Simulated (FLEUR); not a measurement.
# HoZn: which magnetic order is lowest

Does HoZn prefer parallel or opposed moments?

Method: PBE with U = 6.7 eV, J = 0.7 eV on Ho f; all-electron FLAPW, Dirac cores, scalar-relativistic bands, in FLEUR MaX-R8.1.

Most raw output is cut from this account.

### Step 1. The starting structure

Symmetry: Pm-3m, No. 221, cubic system. Conventional cell: a = 3.548 Å, b = 3.548 Å, c = 3.548 Å, α = 90.00°, β = 90.00°, γ = 90.00°. Nearest to Ho lie 8 Zn at 3.07 Å. Nearest to Zn lie 8 Ho at 3.07 Å. Farther neighbours are not listed.

As a file:

```cif
data_structure
_symmetry_space_group_name_H-M 'Pm-3m'
_symmetry_Int_Tables_number 221
_cell_length_a 3.5480
_cell_length_b 3.5480
_cell_length_c 3.5480
_cell_angle_alpha 90.000
_cell_angle_beta 90.000
_cell_angle_gamma 90.000
_cell_volume 44.66
loop_
_atom_site_label
_atom_site_type_symbol
_atom_site_symmetry_multiplicity
_atom_site_Wyckoff_symbol
_atom_site_fract_x
_atom_site_fract_y
_atom_site_fract_z
_atom_site_occupancy
Ho1 Ho 1 a 0.00000 0.00000 0.00000 1
Zn1 Zn 1 b 0.50000 0.50000 0.50000 1
```

### Step 2. Run 1 (ferro +)

The parallel start is the test of whether parallel moments hold. A Hubbard U acts on the open shell, since semilocal functionals spread its electrons too much.

The file n_mmp_mat seeds the f occupations with whole cubic orbitals by Hund's first rule, so that the U acts from the first pass. inpgen writes inp.xml from crystal.txt; cutoffs, mixing, functional, smearing and local orbitals are then set in the file. The k list default-1 (kpts.xml, not shown) is a Γ-centred 6×6×6 mesh; where the ranks do not divide the number of points, some are split in two of half the weight.

The input, inp.xml:

```
<?xml version="1.0" encoding="UTF-8" standalone="no"?>
<fleurInput fleurInputVersion="0.39">
   <comment>
      HoZn
   </comment>
   <calculationSetup>
      <cutoffs Kmax="3.6" Gmax="10.8" GmaxXC="10.8" numbands="0"/>
      <scfLoop itmax="130" minDistance="0.0001" maxIterBroyd="15" imix="Anderson" alpha="0.05" precondParam="0.0" spinf="2.0" sdNocoIR="T"/>
      <coreElectrons ctail="T" frcor="F" kcrel="0" coretail_lmax="0"/>
      <xcFunctional name="pbe" relativisticCorrections="F"/>
      <magnetism jspins="2"/>
      <soc l_soc="F" theta="0.0" phi="0.0" spav="F"/>
      <expertModes spex="0" secvar="F"/>
      <geometryOptimization l_f="F" forcealpha="1.0" forcemix="BFGS" epsdisp="0.00001" epsforce="0.00001"/>
      <ldaU l_linMix="F" mixParam="0.05" spinf="1.0"/>
   </calculationSetup>
   <cell>
      <bzIntegration valenceElectrons="33.0" mode="hist" fermiSmearingEnergy="0.00110248">
         <kPointListSelection listName="default-1"/>
         <xi:include xmlns:xi="http://www.w3.org/2001/XInclude" href="kpts.xml"> </xi:include>
      </bzIntegration>
      <xi:include xmlns:xi="http://www.w3.org/2001/XInclude" href="sym.xml"> </xi:include>
      <bulkLattice scale="1.0">
         <bravaisMatrix>
            <row-1>    6.7047482900807998     0.0000000000000000     0.0000000000000000</row-1>
            <row-2>    0.0000000000000000     6.7047482900807998     0.0000000000000000</row-2>
            <row-3>    0.0000000000000000     0.0000000000000000     6.7047482900807998</row-3>
         </bravaisMatrix>
      </bulkLattice>
   </cell>
   <atomSpecies>
      <species name="Holmium (H4.000" element="Ho" atomicNumber="67">
         <mtSphere radius="2.8" gridPoints="925" logIncrement="0.014"/>
         <atomicCutoffs lmax="10" lnonsphr="8"/>
         <electronConfig flipSpins="F">
            <coreConfig>(1s1/2) (2s1/2) (2p1/2) (2p3/2) (3s1/2) (3p1/2) (3p3/2) (4s1/2) (3d3/2) (3d5/2) (4p1/2) (4p3/2) (4d3/2) (4d5/2)</coreConfig>
            <valenceConfig>(5s1/2) (5p1/2) (5p3/2) (6s1/2) (4f5/2) (4f7/2)</valenceConfig>
            <stateOccupation state="(4f5/2)" spinUp="3.0" spinDown="1.7142857142857"/>
            <stateOccupation state="(4f7/2)" spinUp="4.0" spinDown="2.2857142857143"/>
         </electronConfig>
         <energyParameters s="6" p="6" d="5" f="4"/>
         <ldaU l="3" U="6.7" J="0.7" l_amf="F"/>
         <lo type="SCLO" l="0" n="5" eDeriv="0"/>
         <lo type="SCLO" l="1" n="5" eDeriv="0"/>
      </species>
      <species name="Zinc (Zn)" element="Zn" atomicNumber="30">
         <mtSphere radius="2.8" gridPoints="925" logIncrement="0.014"/>
         <atomicCutoffs lmax="10" lnonsphr="8"/>
         <electronConfig flipSpins="F">
            <coreConfig>(1s1/2) (2s1/2) (2p1/2) (2p3/2) (3s1/2) (3p1/2) (3p3/2)</coreConfig>
            <valenceConfig>(4s1/2) (3d3/2) (3d5/2)</valenceConfig>
         </electronConfig>
         <energyParameters s="4" p="4" d="3" f="4"/>
      </species>
   </atomSpecies>
   <atomGroups>
      <atomGroup species="Holmium (H4.000">
         <relPos label="                   1">.0000000000 .0000000000 .0000000000</relPos>
         <force calculate="T" relaxXYZ="TTT"/>
      </atomGroup>
      <atomGroup species="Zinc (Zn)">
         <relPos label="                   2">1.000/2.000 1.000/2.000 1.000/2.000</relPos>
         <force calculate="T" relaxXYZ="TTT"/>
      </atomGroup>
   </atomGroups>
   <output dos="F" band="F" slice="F">
      <bandDOS minEnergy="-.5*Htr" maxEnergy="0.5*Htr" sigma="0.015" storeEVData="T"/>
      <plotting iplot="0" polar="F">
         <plot TwoD="T" vec1="  1.0  0.0  0.0" vec2="  0.0  1.0  0.0" vec3="  0.0  0.0  1.0" zero="  0.0  0.0  0.0" file="plot"/>
      </plotting>
      <moessbauerParams electricFieldGradient="F" isomerShift="F" coreHyperfine="F" valenceHyperfine="F"/>
   </output>
</fleurInput>
```

The input, crystal.txt:

```
HoZn
&input film=F cartesian=F /
3.54800000000  0.00000000000  0.00000000000
0.00000000000  3.54800000000  0.00000000000
0.00000000000  0.00000000000  3.54800000000
1.8897261246
1.0 1.0 1.0

2
67 0.00000000000  0.00000000000  0.00000000000 : 4.000
30 0.50000000000  0.50000000000  0.50000000000

&kpt div1=6 div2=6 div3=6 gamma=T /
```

The run is started by

```sh
$ OMP_NUM_THREADS=1 inpgen -f crystal.txt > inpgen.log  # inp.xml is then edited as shown
$ OMP_NUM_THREADS=1 mpirun -n 4 fleur_MPI > fleur.log
```

Run time: 15 s. Hardware: 4 MPI ranks of AMD EPYC 9R14 (Zen 4), shared host; peak memory 0.27 GiB.

Numbers from this step:

- free energy: -392516.7060 eV
- program's band gap on this mesh (in a metal only a level spacing): 0.007587 eV
- magnetization: 4.501 μB
- final state: ferromagnetic
- largest moment: 4.254 μB

After 25 cycles the largest moment stands at 4.25 μB.

### Step 3. Start 2: antiferro q=(0,0,1/2) +-

An opposed order shows whether neighbours prefer unlike signs.

This order needs a doubled cell of 4 atoms. The mesh is halved along the doubled vector, so that both cells sample the same points. The k list default-1 (kpts.xml, not shown) is a Γ-centred 6×6×3 mesh.

inp.xml, as its differences from that of step 2:

```diff
@@ -17,3 +17,3 @@
    <cell>
-      <bzIntegration valenceElectrons="33.0" mode="hist" fermiSmearingEnergy="0.00110248">
+      <bzIntegration valenceElectrons="66.0" mode="hist" fermiSmearingEnergy="0.00110248">
          <kPointListSelection listName="default-1"/>
@@ -26,3 +26,3 @@
             <row-2>    0.0000000000000000     6.7047482900807998     0.0000000000000000</row-2>
-            <row-3>    0.0000000000000000     0.0000000000000000     6.7047482900807998</row-3>
+            <row-3>    0.0000000000000000     0.0000000000000000    13.4094965801615995</row-3>
          </bravaisMatrix>
@@ -39,2 +39,16 @@
             <stateOccupation state="(4f7/2)" spinUp="4.0" spinDown="2.2857142857143"/>
+         </electronConfig>
+         <energyParameters s="6" p="6" d="5" f="4"/>
+         <ldaU l="3" U="6.7" J="0.7" l_amf="F"/>
+         <lo type="SCLO" l="0" n="5" eDeriv="0"/>
+         <lo type="SCLO" l="1" n="5" eDeriv="0"/>
+      </species>
+      <species name="Holmium (H-4.000" element="Ho" atomicNumber="67">
+         <mtSphere radius="2.8" gridPoints="925" logIncrement="0.014"/>
+         <atomicCutoffs lmax="10" lnonsphr="8"/>
+         <electronConfig flipSpins="F">
+            <coreConfig>(1s1/2) (2s1/2) (2p1/2) (2p3/2) (3s1/2) (3p1/2) (3p3/2) (4s1/2) (3d3/2) (3d5/2) (4p1/2) (4p3/2) (4d3/2) (4d5/2)</coreConfig>
+            <valenceConfig>(5s1/2) (5p1/2) (5p3/2) (6s1/2) (4f5/2) (4f7/2)</valenceConfig>
+            <stateOccupation state="(4f5/2)" spinUp="1.7142857142857" spinDown="3.0"/>
+            <stateOccupation state="(4f7/2)" spinUp="2.2857142857143" spinDown="4.0"/>
          </electronConfig>
@@ -60,4 +74,9 @@
       </atomGroup>
+      <atomGroup species="Holmium (H-4.000">
+         <relPos label="                   2">.0000000000 .0000000000 1.000/2.000</relPos>
+         <force calculate="T" relaxXYZ="TTT"/>
+      </atomGroup>
       <atomGroup species="Zinc (Zn)">
-         <relPos label="                   2">1.000/2.000 1.000/2.000 1.000/2.000</relPos>
+         <relPos label="                   3">1.000/2.000 1.000/2.000 1.000/4.000</relPos>
+         <relPos label="                   4">1.000/2.000 1.000/2.000 -1.000/4.000</relPos>
          <force calculate="T" relaxXYZ="TTT"/>
```

The input, crystal.txt:

```
HoZn
&input film=F cartesian=F /
3.54800000000  0.00000000000  0.00000000000
0.00000000000  3.54800000000  0.00000000000
0.00000000000  0.00000000000  7.09600000000
1.8897261246
1.0 1.0 1.0

4
67 0.00000000000  0.00000000000  0.00000000000 : 4.000
67 0.00000000000  0.00000000000  0.50000000000 : -4.000
30 0.50000000000  0.50000000000  0.25000000000
30 0.50000000000  0.50000000000  0.75000000000

&kpt div1=6 div2=6 div3=3 gamma=T /
```

Elapsed: 44 s, on 4 MPI ranks; peak memory 0.39 GiB.

Spin moment in the muffin-tin sphere by atom:

```csv
atom,spin moment in the muffin-tin sphere (μB)
Ho1,4.19
Ho2,-4.19
Zn3,0.00
Zn4,0.00
```

Numbers from this step:

```yaml
free_energy: -785033.3806 eV
program_s_band_gap_on_this_mesh_in_a_metal_only_a_level_spacing: 5.04e-7 eV
magnetization: 0 μB
final_state: antiferromagnetic
```

It lies 15.7 meV a seeded atom over the first start, and its largest moment is 4.19 μB against 4.25 μB.

### Step 4. Start 3: antiferro q=(1/2,1/2,1/2) +-

Reversing part of the moments tests the sign of the couplings between them.

The cell is doubled to 4 atoms to hold this order. The mesh is halved along the doubled vector, so that both cells sample the same points. The k list default-1 (kpts.xml, not shown) is a Γ-centred 3×6×6 mesh.

inp.xml, as its differences from that of step 3:

```diff
@@ -24,5 +24,5 @@
          <bravaisMatrix>
-            <row-1>    6.7047482900807998     0.0000000000000000     0.0000000000000000</row-1>
-            <row-2>    0.0000000000000000     6.7047482900807998     0.0000000000000000</row-2>
-            <row-3>    0.0000000000000000     0.0000000000000000    13.4094965801615995</row-3>
+            <row-1>   13.4094965801615995     0.0000000000000000     0.0000000000000000</row-1>
+            <row-2>    6.7047482900807998     6.7047482900807998     0.0000000000000000</row-2>
+            <row-3>    6.7047482900807998     0.0000000000000000     6.7047482900807998</row-3>
          </bravaisMatrix>
@@ -75,3 +75,3 @@
       <atomGroup species="Holmium (H-4.000">
-         <relPos label="                   2">.0000000000 .0000000000 1.000/2.000</relPos>
+         <relPos label="                   2">1.000/2.000 .0000000000 .0000000000</relPos>
          <force calculate="T" relaxXYZ="TTT"/>
@@ -79,4 +79,4 @@
       <atomGroup species="Zinc (Zn)">
-         <relPos label="                   3">1.000/2.000 1.000/2.000 1.000/4.000</relPos>
-         <relPos label="                   4">1.000/2.000 1.000/2.000 -1.000/4.000</relPos>
+         <relPos label="                   3">-1.000/4.000 1.000/2.000 1.000/2.000</relPos>
+         <relPos label="                   4">1.000/4.000 1.000/2.000 1.000/2.000</relPos>
          <force calculate="T" relaxXYZ="TTT"/>
```

The input, crystal.txt:

```
HoZn
&input film=F cartesian=F /
7.09600000000  0.00000000000  0.00000000000
3.54800000000  3.54800000000  0.00000000000
3.54800000000  0.00000000000  3.54800000000
1.8897261246
1.0 1.0 1.0

4
67 0.00000000000  0.00000000000  0.00000000000 : 4.000
67 0.50000000000  0.00000000000  0.00000000000 : -4.000
30 0.75000000000  0.50000000000  0.50000000000
30 0.25000000000  0.50000000000  0.50000000000

&kpt div1=3 div2=6 div3=6 gamma=T /
```

It took 40 s on 4 MPI ranks; peak memory 0.35 GiB.

Spin moment in the muffin-tin sphere by atom:

```csv
atom,spin moment in the muffin-tin sphere (μB)
Ho1,4.09
Ho2,-4.09
Zn3,0.00
Zn4,0.00
```

Read from the output:

```yaml
free_energy: -785033.3403 eV
magnetization: 0 μB
final_state: antiferromagnetic
```

It lies 35.8 meV a seeded atom over the first start, and its largest moment is 4.09 μB against 4.25 μB.

### Step 5. Energies of the orders

Free energies are divided by the number of seeded atoms, so that cells of unlike size compare. Wavevectors q in the names are fractions of the primitive cell's reciprocal vectors.

Orders:

```csv
start,final state,typed order kept,energy over the lowest (meV a seeded atom),largest sphere moment (μB),net moment (μB a primitive cell),mesh matched,CPU time (s)
ferro +,ferromagnetic,yes,0,4.254,4.501,yes,59.6
"antiferro q=(0,0,1/2) +-",antiferromagnetic,yes,15.66,4.191,0,yes,176
"antiferro q=(1/2,1/2,1/2) +-",antiferromagnetic,yes,35.84,4.088,0,yes,160.2
```

### Step 6. Spin–orbit coupling, moments along [001]

Spin–orbit coupling ties the spins to the lattice and lets orbital moments form.

A new self-consistent run of the start ferro +, with the moments along z. Here n_mmp_mat seeds f states of whole m by Hund's three rules. The k list default-1 (kpts.xml, not shown) is a Γ-centred 6×6×6 mesh.

inp.xml, as its differences from that of step 2:

```diff
@@ -6,3 +6,3 @@
    <calculationSetup>
-      <cutoffs Kmax="3.6" Gmax="10.8" GmaxXC="10.8" numbands="0"/>
+      <cutoffs Kmax="3.6" Gmax="10.8" GmaxXC="10.8" numbands="73"/>
       <scfLoop itmax="130" minDistance="0.0001" maxIterBroyd="15" imix="Anderson" alpha="0.05" precondParam="0.0" spinf="2.0" sdNocoIR="T"/>
@@ -11,3 +11,3 @@
       <magnetism jspins="2"/>
-      <soc l_soc="F" theta="0.0" phi="0.0" spav="F"/>
+      <soc l_soc="T" theta="0.0" phi="0.0" spav="F"/>
       <expertModes spex="0" secvar="F"/>
```

crystal.txt, as its differences from that of step 2:

```diff
@@ -12,2 +12,3 @@
 
+&soc 0.0000000 0.0000000 /
 &kpt div1=6 div2=6 div3=6 gamma=T /
```

Run time: 3.5 min. Hardware: 4 MPI ranks; peak memory 0.37 GiB.

The run stopped without converging, so none of its numbers is a property of the system.

After 130 cycles the density distance stands at 0.0082 me/bohr³, still falling.

### Step 7. Results

| Property | Result |
| --- | --- |
| lowest state found | ferromagnetic (typed ferro +) |
| largest site spin moment | 4.25 μB |
| next finished state | antiferromagnetic, 15.7 meV a seeded atom higher |

**Reading.** The lowest state found is ferromagnetic, reached from the start ferro +, with moments up to 4.25 μB. The next finished state costs 16 meV a seeded atom. The self-consistent run with spin–orbit coupling gave no result. This is the lowest of 3 finished starts, no proof of the ground state. Open f shells have many stationary orbital fillings, so the state need not be the lowest, and spin-only moments miss the orbital part.

[Logs and program files are shortened in this print: banners, set-up blocks, solver, clock and traceback lines can be left out without a mark of their own.]

[Logs are printed without paths, hosts, clocks, repeated set-up lines and the standing remarks that a program may print on its own settings, such as how far it seeks lower states.]

[Hosts, paths, dates, database ids (printed as entryN), source tags and the programs' standing remarks are cut or masked in the printed files.]

[Where a cell is said to come from a database of computed structures, the database is the Materials Project.]
